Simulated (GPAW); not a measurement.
# VOF2 monolayer: a ladder in the plane-wave cutoff, part 2 of 2

Wanted: the cheapest choice of the plane-wave cutoff that holds the magnetic results of VOF2 monolayer.

GPAW 26.7.0; PBE with U = 3.2 eV on V d; plane waves with GPAW's PAW setups, scalar-relativistic.

So far, largest spin moment in the augmentation sphere (μB): step 2 (rung 1 (250 eV), start ferro +) 1.06; step 4 (rung 2 (325 eV), start ferro +) 1.08; step 5 (rung 2 (325 eV), start antiferro q=(0,1/2,0) +-) 1.08; step 6 (rung 3 (400 eV), start ferro +) 1.08; step 7 (rung 3 (400 eV), start antiferro q=(0,1/2,0) +-) 1.08.

## 8. Rung 4 (500 eV), start ferro +

order1.py

```python
import json
import numpy as np
from ase import Atoms
from ase.parallel import paropen, parprint
from gpaw import GPAW

atoms = Atoms(['V', 'O', 'F', 'F'],
    cell=[[3.102883, 0.0, 0.0],
         [0.0, 3.633212, 0.0],
         [0.0, 0.0, 17.509763]],
    scaled_positions=[[0.519878, 0.5, 0.5],
         [0.519878, 0.0, 0.5],
         [0.019848, 0.5, 0.571668],
         [0.019909, 0.5, 0.428332]],
    pbc=True,
    magmoms=[2.0, 0.0, 0.0, 0.0])
atoms.calc = GPAW(mode={'name': 'pw', 'ecut': 500},
    xc='PBE',
    kpts={'size': (8, 8, 1), 'gamma': True},
    occupations={'name': 'fermi-dirac', 'width': 0.05},
    convergence={'density': 1e-05, 'energy': 1e-05},
    maxiter=200,
    setups={'V': ':d,3.2'},
    symmetry={'tolerance': 1e-4},
    txt='order1.txt')
e = atoms.get_potential_energy(force_consistent=True)
res = {'free_energy': e, 'energy_sigma0': atoms.get_potential_energy(), 'fermi_energy': atoms.calc.get_fermi_level()}
res['moments'] = atoms.get_magnetic_moments().tolist()
res['total'] = atoms.get_magnetic_moment()
parprint('site moments (muB):', np.round(res['moments'], 3))
parprint(f"total moment: {res['total']:.3f} muB")
parprint(f'free energy: {e:.6f} eV')
atoms.calc.write('order1.gpw')
with paropen('results.json', 'w') as f:
    json.dump(res, f)
```

Started as:

```bash
$ OMP_NUM_THREADS=1 python3 order1.py > order1.log
```

The log of the run:

```text
site moments (muB): [ 1.081 -0.09   0.     0.   ]
total moment: 1.000 muB
free energy: -24.581907 eV

--- order1.txt ---
Input parameters:
  mode=PW(ecut=500),
  convergence={'density': 1e-05, 'energy': 1e-05},
  kpts=MonkhorstPack(size=(8, 8, 1), gamma=True),
  maxiter=200,
  occupations=Occupations(name='fermi-dirac', width=0.05),
  setups={'V': ':d,3.2'},
  symmetry=Symmetry(tolerance=0.0001),
  xc=XC(name='PBE')

[...]
|         21 |         1.370 |     0.000 |         1.463 |     0.000 |
|         22 |         1.877 |     0.000 |         1.887 |     0.000 |
|         23 |         2.478 |     0.000 |         2.501 |     0.000 |
|         24 |         3.627 |     0.000 |         3.644 |     0.000 |

Gap: 1.438 eV
Transition (v -> c):
  (s=0, k=0, n=16, [0.00, 0.00, 0.00]) -> (s=0, k=20, n=17, [0.50, 0.00, 0.00])
Direct/indirect transitions are different
Direct gap: 1.515 eV
Transition at: (s=0, k=0, n=16, [0.00, 0.00, 0.00])


[key lines of the parts left out:]
Free energy:     -24.581907
Converged in 16 steps
dipole moment: (-15.978845, -10.226291, 0.000006)  # |e|*Ang
Fermi level: -5.272
```

The job ended after 1.7 min (1 MPI rank of Intel Xeon Platinum 8488C (Sapphire Rapids), shared host; peak memory 0.36 GiB).

This step gave:

* magnetization: 1.000 μB
* final state: ferromagnetic
* largest moment: 1.081 μB

The largest moment is that of rung 3, at 1.4 times its CPU time.

## 9. Rung 4 (500 eV), start antiferro q=(0,1/2,0) +-

order2.py

```python
import json
import numpy as np
from ase import Atoms
from ase.parallel import paropen, parprint
from gpaw import GPAW

atoms = Atoms(['V', 'V', 'O', 'O', 'F', 'F', 'F', 'F'],
    cell=[[3.102883, 0.0, 0.0],
         [0.0, 7.266424, 0.0],
         [0.0, 0.0, 17.509763]],
    scaled_positions=[[0.519878, 0.25, 0.5],
         [0.519878, 0.75, 0.5],
         [0.519878, 0.0, 0.5],
         [0.519878, 0.5, 0.5],
         [0.019848, 0.25, 0.571668],
         [0.019848, 0.75, 0.571668],
         [0.019909, 0.25, 0.428332],
         [0.019909, 0.75, 0.428332]],
    pbc=True,
    magmoms=[2.0, -2.0, 0.0, 0.0, 0.0, 0.0, 0.0, 0.0])
atoms.calc = GPAW(mode={'name': 'pw', 'ecut': 500},
    xc='PBE',
    kpts={'size': (8, 4, 1), 'gamma': True},
    occupations={'name': 'fermi-dirac', 'width': 0.05},
    convergence={'density': 1e-05, 'energy': 1e-05},
    maxiter=200,
    setups={'V': ':d,3.2'},
    symmetry={'tolerance': 1e-4},
    txt='order2.txt')
e = atoms.get_potential_energy(force_consistent=True)
res = {'free_energy': e, 'energy_sigma0': atoms.get_potential_energy(), 'fermi_energy': atoms.calc.get_fermi_level()}
res['moments'] = atoms.get_magnetic_moments().tolist()
res['total'] = atoms.get_magnetic_moment()
parprint('site moments (muB):', np.round(res['moments'], 3))
parprint(f"total moment: {res['total']:.3f} muB")
parprint(f'free energy: {e:.6f} eV')
atoms.calc.write('order2.gpw')
with paropen('results.json', 'w') as f:
    json.dump(res, f)
```

Started as:

```bash
$ OMP_NUM_THREADS=1 python3 order2.py > order2.log
```

The log of the run:

```text
site moments (muB): [ 1.078 -1.078 -0.    -0.     0.007 -0.007  0.007 -0.007]
total moment: -0.000 muB
free energy: -49.161370 eV

--- order2.txt ---
Input parameters:
  mode=PW(ecut=500),
  convergence={'density': 1e-05, 'energy': 1e-05},
  kpts=MonkhorstPack(size=(8, 4, 1), gamma=True),
  maxiter=200,
  occupations=Occupations(name='fermi-dirac', width=0.05),
  setups={'V': ':d,3.2'},
[...]
|         39 |        -1.254 |     0.000 |        -1.254 |     0.000 |
|         40 |        -0.799 |     0.000 |        -0.799 |     0.000 |
|        ... |               |           |               |           |
|         43 |         1.882 |     0.000 |         1.882 |     0.000 |

Gap: 1.970 eV
Transition (v -> c):
  (s=0, k=0, n=32, [0.00, 0.00, 0.00]) -> (s=0, k=15, n=33, [0.50, 0.00, 0.00])
Direct/indirect transitions are different
Direct gap: 2.095 eV
Transition at: (s=0, k=0, n=32, [0.00, 0.00, 0.00])


[key lines of the parts left out:]
Free energy:     -49.161370
Converged in 17 steps
dipole moment: (-31.957615, -20.452688, 0.000011)  # |e|*Ang
Fermi level: -5.119
```

The job ended after 5.1 min (1 MPI rank; peak memory 0.64 GiB).

Read from the output:

* magnetization: 0 μB
* final state: antiferromagnetic
* largest moment: 1.078 μB

This start lies +1.2 meV a seeded atom from the first, a change of +10.4 meV since rung 3; its largest moment is 1.08 μB.

## 10. Rung 5 (650 eV), start ferro +

order1.py is the script of step 8 with these lines changed:

```diff
@@ -16,3 +16,3 @@
     magmoms=[2.0, 0.0, 0.0, 0.0])
-atoms.calc = GPAW(mode={'name': 'pw', 'ecut': 500},
+atoms.calc = GPAW(mode={'name': 'pw', 'ecut': 650},
     xc='PBE',
```

Started as:

```bash
$ OMP_NUM_THREADS=1 python3 order1.py > order1.log
```

The log of the run:

```text
site moments (muB): [ 1.081e+00 -9.000e-02  1.000e-03  1.000e-03]
total moment: 1.000 muB
free energy: -25.148888 eV

--- order1.txt ---
Input parameters:
  mode=PW(ecut=650),
  convergence={'density': 1e-05, 'energy': 1e-05},
  kpts=MonkhorstPack(size=(8, 8, 1), gamma=True),
  maxiter=200,
  occupations=Occupations(name='fermi-dirac', width=0.05),
  setups={'V': ':d,3.2'},
  symmetry=Symmetry(tolerance=0.0001),
[...]
|         21 |         1.391 |     0.000 |         1.488 |     0.000 |
|         22 |         1.903 |     0.000 |         1.916 |     0.000 |
|         23 |         2.596 |     0.000 |         2.620 |     0.000 |
|         24 |         3.722 |     0.000 |         3.741 |     0.000 |

Gap: 1.434 eV
Transition (v -> c):
  (s=0, k=0, n=16, [0.00, 0.00, 0.00]) -> (s=0, k=20, n=17, [0.50, 0.00, 0.00])
Direct/indirect transitions are different
Direct gap: 1.512 eV
Transition at: (s=0, k=0, n=16, [0.00, 0.00, 0.00])


[key lines of the parts left out:]
Free energy:     -25.148888
Converged in 17 steps
dipole moment: (-15.956137, -10.199825, 0.000006)  # |e|*Ang
Fermi level: -5.268
```

It took 2.6 min on 1 MPI rank; peak memory 0.47 GiB.

This step gave:

| Quantity | Value |
| --- | --- |
| magnetization | 1 μB |
| final state | ferromagnetic |
| largest moment | 1.081 μB |

The largest moment is that of rung 4, at 1.5 times its CPU time.

## 11. Rung 5 (650 eV), start antiferro q=(0,1/2,0) +-

order2.py is the script of step 9 with these lines changed:

```diff
@@ -20,3 +20,3 @@
     magmoms=[2.0, -2.0, 0.0, 0.0, 0.0, 0.0, 0.0, 0.0])
-atoms.calc = GPAW(mode={'name': 'pw', 'ecut': 500},
+atoms.calc = GPAW(mode={'name': 'pw', 'ecut': 650},
     xc='PBE',
```

Started as:

```bash
$ OMP_NUM_THREADS=1 python3 order2.py > order2.log
```

The log of the run:

```text
site moments (muB): [ 1.077 -1.077  0.     0.     0.007 -0.007  0.007 -0.007]
total moment: -0.000 muB
free energy: -50.295550 eV

--- order2.txt ---
Input parameters:
  mode=PW(ecut=650),
  convergence={'density': 1e-05, 'energy': 1e-05},
  kpts=MonkhorstPack(size=(8, 4, 1), gamma=True),
  maxiter=200,
  occupations=Occupations(name='fermi-dirac', width=0.05),
  setups={'V': ':d,3.2'},
[...]
|         40 |        -0.797 |     0.000 |        -0.797 |     0.000 |
|        ... |               |           |               |           |
|         43 |         1.909 |     0.000 |         1.909 |     0.000 |

Gap: 1.967 eV
Transition (v -> c):
  (s=1, k=0, n=32, [0.00, 0.00, 0.00]) -> (s=0, k=15, n=33, [0.50, 0.00, 0.00])
Direct/indirect transitions are different
Direct gap: 2.092 eV
Transition at: (s=1->0, k=0, n=32, [0.00, 0.00, 0.00])


[key lines of the parts left out:]
Free energy:     -50.295550
Converged in 18 steps
dipole moment: (-31.912196, -20.399767, 0.000011)  # |e|*Ang
Fermi level: -5.116
```

Elapsed: 7.7 min, on 1 MPI rank; peak memory 0.88 GiB.

Read from the output:

```
magnetization  : 0 μB
final state    : antiferromagnetic
largest moment : 1.077 μB
```

This start lies +1.1 meV a seeded atom from the first, a change of -0.1 meV since rung 4; its largest moment is 1.08 μB.

## 12. Rung 6 (800 eV), start ferro +

order1.py is the script of step 10 with these lines changed:

```diff
@@ -16,3 +16,3 @@
     magmoms=[2.0, 0.0, 0.0, 0.0])
-atoms.calc = GPAW(mode={'name': 'pw', 'ecut': 650},
+atoms.calc = GPAW(mode={'name': 'pw', 'ecut': 800},
     xc='PBE',
```

Started as:

```bash
$ OMP_NUM_THREADS=1 python3 order1.py > order1.log
```

The log of the run:

```text
site moments (muB): [ 1.081e+00 -9.000e-02  1.000e-03  1.000e-03]
total moment: 1.000 muB
free energy: -25.262024 eV

--- order1.txt ---
Input parameters:
  mode=PW(ecut=800),
  convergence={'density': 1e-05, 'energy': 1e-05},
  kpts=MonkhorstPack(size=(8, 8, 1), gamma=True),
  maxiter=200,
  occupations=Occupations(name='fermi-dirac', width=0.05),
  setups={'V': ':d,3.2'},
  symmetry=Symmetry(tolerance=0.0001),
[...]
|         21 |         1.391 |     0.000 |         1.488 |     0.000 |
|         22 |         1.903 |     0.000 |         1.916 |     0.000 |
|         23 |         2.604 |     0.000 |         2.630 |     0.000 |
|         24 |         3.728 |     0.000 |         3.749 |     0.000 |

Gap: 1.435 eV
Transition (v -> c):
  (s=0, k=0, n=16, [0.00, 0.00, 0.00]) -> (s=0, k=20, n=17, [0.50, 0.00, 0.00])
Direct/indirect transitions are different
Direct gap: 1.512 eV
Transition at: (s=0, k=0, n=16, [0.00, 0.00, 0.00])


[key lines of the parts left out:]
Free energy:     -25.262024
Converged in 17 steps
dipole moment: (-15.960328, -10.196071, 0.000006)  # |e|*Ang
Fermi level: -5.269
```

Run time: 3.5 min. Hardware: 1 MPI rank; peak memory 0.58 GiB.

Read from the output:

- magnetization: 1 μB
- final state: ferromagnetic
- largest moment: 1.081 μB

The largest moment is that of rung 5, at 1.4 times its CPU time.

## 13. Rung 6 (800 eV), start antiferro q=(0,1/2,0) +-

order2.py is the script of step 11 with these lines changed:

```diff
@@ -20,3 +20,3 @@
     magmoms=[2.0, -2.0, 0.0, 0.0, 0.0, 0.0, 0.0, 0.0])
-atoms.calc = GPAW(mode={'name': 'pw', 'ecut': 650},
+atoms.calc = GPAW(mode={'name': 'pw', 'ecut': 800},
     xc='PBE',
```

Started as:

```bash
$ OMP_NUM_THREADS=1 python3 order2.py > order2.log
```

The log of the run:

```text
site moments (muB): [ 1.077 -1.077 -0.    -0.     0.007 -0.007  0.007 -0.007]
total moment: -0.000 muB
free energy: -50.521541 eV

--- order2.txt ---
Input parameters:
  mode=PW(ecut=800),
  convergence={'density': 1e-05, 'energy': 1e-05},
  kpts=MonkhorstPack(size=(8, 4, 1), gamma=True),
  maxiter=200,
  occupations=Occupations(name='fermi-dirac', width=0.05),
  setups={'V': ':d,3.2'},
[...]
|         40 |        -0.800 |     0.000 |        -0.800 |     0.000 |
|        ... |               |           |               |           |
|         43 |         1.910 |     0.000 |         1.910 |     0.000 |

Gap: 1.967 eV
Transition (v -> c):
  (s=0, k=0, n=32, [0.00, 0.00, 0.00]) -> (s=1, k=15, n=33, [0.50, 0.00, 0.00])
Direct/indirect transitions are different
Direct gap: 2.092 eV
Transition at: (s=0->1, k=0, n=32, [0.00, 0.00, 0.00])


[key lines of the parts left out:]
Free energy:     -50.521541
Converged in 18 steps
dipole moment: (-31.920581, -20.392254, 0.000011)  # |e|*Ang
Fermi level: -5.117
```

Wall time 9.7 min (1 MPI rank); peak memory 1.1 GiB.

This step gave:

- magnetization: 0 μB
- final state: antiferromagnetic
- largest moment: 1.077 μB

This start lies +1.3 meV a seeded atom from the first, a change of +0.1 meV since rung 5; its largest moment is 1.08 μB.

## 14. Side by side

Ladder, by row:

```tsv
rung	cutoff (eV)	state from the first start	state from the second start	second less first (meV a seeded atom)	moment, first (μB)	moment, second (μB)	CPU time (s)
1	250	ferromagnetic	antiferromagnetic	-84.41	1.064	1.069	118.3
2	325	ferromagnetic	antiferromagnetic	0.8304	1.077	1.077	176.6
3	400	ferromagnetic	antiferromagnetic	-9.132	1.081	1.078	275.1
4	500	ferromagnetic	antiferromagnetic	1.222	1.081	1.078	404
5	650	ferromagnetic	antiferromagnetic	1.113	1.081	1.077	619
6	800	ferromagnetic	antiferromagnetic	1.254	1.081	1.077	793.7
```

## 15. Outcome

| Quantity | Value |
| --- | --- |
| range of the moment in the table, first start | 1.06 to 1.08 μB |
| range of CPU time | 2 min to 13 min |
| range of the energy difference | -84.4 to 1.25 meV a seeded atom |
| first rung from which all stay within 2 meV of the last | 4 |

**Reading.** From rung 4 on the result stays within 0.14 meV of the last rung, inside the margin of 2 meV set for it, at 51 % of the last rung's cost. The sign of the difference changes along the ladder, so the order that comes out lowest hangs on the rung. The difference itself is smaller than the margin, so which start is lower is not settled. Under a U a part-filled d shell can order its orbitals; no such lower state was searched for, and the cell's symmetry can forbid it.

[Logs and program files are shortened in this print: banners, set-up blocks, solver, clock and traceback lines can be left out without a mark of their own.]

[Logs are printed without paths, hosts, clocks, repeated set-up lines and the standing remarks that a program may print on its own settings, such as how far it seeks lower states.]

[Hosts, paths, dates, database ids (printed as entryN), source tags and the programs' standing remarks are cut or masked in the printed files.]

[Where a cell is said to come from a database of computed structures, the database is the Materials Project.]
